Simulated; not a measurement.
## InPd (Pm-3m): heat capacity C_V against temperature, fitted and tested on a withheld row

System: InPd (Pm-3m), 1 In and 1 Pd in the cell. Cell as run: a = 3.247, b = 3.247, c = 3.247 Å, angles 90.0, 90.0, 90.0°, 2 atoms. From the study “Lattice dynamics of InPd (Pm-3m)”.

Method: DFT PBEsol, scalar-relativistic, plane waves, PAW; PAW set soft_1. Settings shared by all rows: cutoff 420 eV, 16×16×16 k-mesh, 4×4×4 q-mesh, Methfessel-Paxton occupations, smearing width 0.2 eV, PAW set soft 1. The program's warnings: eigensolver not converged. The phonon runs are without spin polarisation, although the cell has an odd electron count. A phonon run warned that its eigensolver left some bands unconverged in a pass. These are harmonic frequencies at zero temperature: anharmonic shifts, linewidths and thermal expansion are left out.

Harmonic thermodynamic functions per atom, from the density of states. Interpolated from a 4×4×4 q mesh.

Computed values, one withheld:

```
temperature (K)  heat capacity C_V (J/mol-atom/K)
              0                              0.00
             50                             12.71
            100                             20.28
            200                             23.61
            300                             24.33
            400                             24.60
            500                             24.72
            600                             24.79
            700                             24.83
            800                             24.86
            900                             24.87
           1000                                 ?
```

Q: Choose a law, fit it, and give the withheld heat capacity C_V (temperature = 1000 K).

**Law.** At high temperature the harmonic heat capacity approaches 3R as C_V = 3R (1 − Θ²/20T² + b/T⁴), a parabola in 1/T², with Θ the second-moment Debye temperature. Only rows above 0.85 × 3R are used. In symbols, C_V = c0 + c1 w + c2 w², w = 10⁴/T², with heat capacity C_V in J/mol-atom/K.

**Fit.** Least squares on 8 rows gives c0 = 24.9446, c1 = -5.6436 and c2 = 1.2167.

```
temperature (K)         w  computed     fit  computed − fit
            200      0.25     23.61  23.610           0.000
            300   0.11111     24.33  24.333          -0.003
            400    0.0625     24.60  24.597           0.003
            500      0.04     24.72  24.721          -0.001
            600  0.027778     24.79  24.789           0.001
            700  0.020408     24.83  24.830           0.000
            800  0.015625     24.86  24.857           0.003
            900  0.012346     24.87  24.875          -0.005
```

The intercept, 24.94, stands against 3R = 24.94 J/(mol K). From the linear term, Θ = √(−20 × 10⁴ c1 / c0) = 213 K.

**Prediction.** At temperature = 1000 K, w = 0.01, so the law predicts 24.888 J/mol-atom/K. The computed value is 24.89 J/mol-atom/K, within one unit of its last digit of the prediction. The row lies beyond the fitted rows, so this is an extrapolation. The miss is of the size of the rounding of the printed values.

The run (DFPT phonons, PBEsol, InPd, 2 atoms, k-mesh 16×16×16, cutoff 420 eV, q-mesh 4×4×4) took 11 min on 4 threads of Arm Neoverse V1, shared host.

[Logs are printed without paths, hosts, clocks, repeated set-up lines and the standing remarks that a program may print on its own settings, such as how far it seeks lower states.]

[Hosts, paths, dates, database ids (printed as entryN), source tags and the programs' standing remarks are cut or masked in the printed files.]
